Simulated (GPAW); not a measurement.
# Second-order optical response of BAs

How strongly does BAs double the frequency of light?

Main program and level: GPAW 26.7.0; DFT, PBE, plane-wave PAW (GPAW data sets), scalar-relativistic, independent-particle second-harmonic generation.

This is a report of a sequence of runs, with most program output left out.

## 1. The starting structure

The structure is cubic, space group F-43m (No. 216). The conventional cell has a = 4.777 Å, b = 4.777 Å, c = 4.777 Å, α = 90.00°, β = 90.00°, γ = 90.00°. As has 4 B at 2.07 Å nearest. B has 4 As at 2.07 Å nearest. Farther neighbours are not listed.

## 2. Ground state

First the ground state: is it a metal or has it a gap?

This step: DFT, PBE, plane-wave PAW (GPAW data sets), scalar-relativistic, ground state (GPAW 26.7.0).

The input, gs.py:

```python
from ase import Atoms
from ase.dft.bandgap import bandgap
from gpaw import GPAW, PW, FermiDirac

atoms = Atoms(['As', 'B'],
              cell=[[0.000000000000, 2.388500000000, 2.388500000000],
                    [2.388500000000, 0.000000000000, 2.388500000000],
                    [2.388500000000, 2.388500000000, 0.000000000000]],
              scaled_positions=[[0.750000000000, 0.750000000000, 0.750000000000],
                                [0.000000000000, 0.000000000000, 0.000000000000]],
              pbc=[True, True, True])
atoms.calc = GPAW(mode=PW(500), xc='PBE', kpts={'size': (8, 8, 8), 'gamma': True},
                  occupations=FermiDirac(0.05), maxiter=150, txt='gs.txt')
print('energy (eV)', atoms.get_potential_energy())
print('Fermi level (eV)', atoms.calc.get_fermi_level())
print('valence electrons', atoms.calc.get_number_of_electrons())
print('gap (eV)', bandgap(atoms.calc, output=None)[0])
print('direct gap (eV)', bandgap(atoms.calc, direct=True, output=None)[0])
atoms.calc.write('gs.gpw')
```

Command:

```sh
OMP_NUM_THREADS=1 python gs.py
```

Run time: 5.3 s. Hardware: 1 thread of Arm Neoverse V1, shared host; peak memory 0.12 GiB.

This step gave:

| Item | Value |
| --- | --- |
| energy | -11.39 eV |
| Fermi energy | 8.559 eV |
| gap on the k-mesh | 1.198 eV |
| direct gap on the mesh | 3.293 eV |
| electrons | 8 |

There is a gap, 1.20 eV on this mesh (points off the mesh can give less).

## 3. Momentum matrix elements

Second-order sums need momentum matrix elements between all pairs of bands on a mesh that isn't folded by the point group.

This step: DFT, PBE, plane-wave PAW (GPAW data sets), scalar-relativistic, bands at fixed density, momentum matrix elements (GPAW 26.7.0).

The input, nlo.py:

```python
from ase.dft.bandgap import bandgap
from gpaw import GPAW, FermiDirac
from gpaw.nlopt.matrixel import make_nlodata

calc = GPAW('gs.gpw').fixed_density(kpts={'size': (12, 12, 12), 'gamma': False}, nbands=22, convergence={'bands': 16},
                                    occupations=FermiDirac(0.001), symmetry={'point_group': False, 'time_reversal': True}, txt='nlo.txt')
print('gap (eV)', bandgap(calc, output=None)[0])
print('direct gap (eV)', bandgap(calc, direct=True, output=None)[0])
print('top band over the Fermi level (eV)', min(calc.get_eigenvalues(kpt=k)[15] for k in range(len(calc.get_ibz_k_points()))) - calc.get_fermi_level())
calc.write('nlo.gpw', mode='all')
make_nlodata('nlo.gpw', ni=0, nf=16).write('mml.npz')
```

Command:

```sh
OMP_NUM_THREADS=1 python nlo.py
```

Wall time 3.4 min (1 thread); peak memory 0.54 GiB.

This step gave:

* direct gap on the mesh: 3.377 eV

## 4. Second-harmonic generation

The second-order response, which needs sums over three bands.

This step: DFT, PBE, plane-wave PAW (GPAW data sets), scalar-relativistic, independent-particle second-harmonic generation (GPAW 26.7.0).

The input, shg.py:

```python
import numpy as np
from gpaw.mpi import world
from gpaw.nlopt.basic import NLOData
from gpaw.nlopt.shg import get_shg

nlodata = NLOData.load('mml.npz', comm=world)
w = np.linspace(0.05, 6, 121)
for pol in ['xyz']:
    x = get_shg(nlodata, freqs=w, eta=0.05, pol=pol, eshift=0, gauge='lg', out_name=f'shg_{pol}.npy')
    np.savetxt(f'shg_{pol}.txt', np.c_[w, x[1].real * 1e12, x[1].imag * 1e12], fmt='%.5g', header='eV, Re and Im chi(2) in pm/V')
```

Command:

```sh
OMP_NUM_THREADS=1 python shg.py
```

Wall time 19 s (1 thread); peak memory 0.1 GiB.

Read-outs, printed or worked out from the files:

- largest chi(2) component at low energy: 41.25 pm/V
- largest chi(2) at a resonance: 413.6 pm/V

The |χ(2)(−2ω;ω,ω)|, xyz by pump photon energy:

pump photon energy (eV), |χ(2)(−2ω;ω,ω)|, xyz (pm/V) and a bar:
```
      0.2         42 ###
      0.4         43 ###
      0.6         46 ###
      0.8         51 ###
      1.0         58 ####
      1.2         70 #####
      1.4         90 #######
      1.6        133 ##########
      1.8        263 ####################
      2.0        234 ##################
      2.2        246 ###################
      2.4        250 ###################
      2.6        260 ####################
      2.8        386 ##############################
      3.0        335 ##########################
      3.2        378 #############################
      3.4        311 ########################
      3.6        185 ##############
      3.8        115 #########
      4.0        155 ############
      4.2         61 ####
      4.4         97 #######
      4.6         59 ####
      4.8         35 ##
      5.0         21 #
      5.2         36 ##
      5.4          8 
      5.6         39 ##
      5.8         21 #
      6.0         44 ###
```

## 5. Summary of results

- largest chi(2) component at low energy (second-harmonic generation, xyz): 41.2 pm/V

In words: The largest component at low energy is 41.2 pm/V; the highest resonance of the components run reaches 414 pm/V on the program's fine grid, a height that hangs on mesh and broadening. Heights and fine structure depend on the k-mesh and the broadening typed. These are independent-particle sums without local fields or excitons, and a gap that is too small makes χ(2) too large. Besides steps told in other documents, this task had 1 run with a known fault of program or setting; those not told in a step above aren't shown.

[Machine, clock and banner lines and Python warnings are left out of the logs.]

[Logs are printed without paths, hosts, clocks, repeated set-up lines and the standing remarks that a program may print on its own settings, such as how far it seeks lower states.]

[Hosts, paths, dates, database ids (printed as entryN), source tags and the programs' standing remarks are cut or masked in the printed files.]
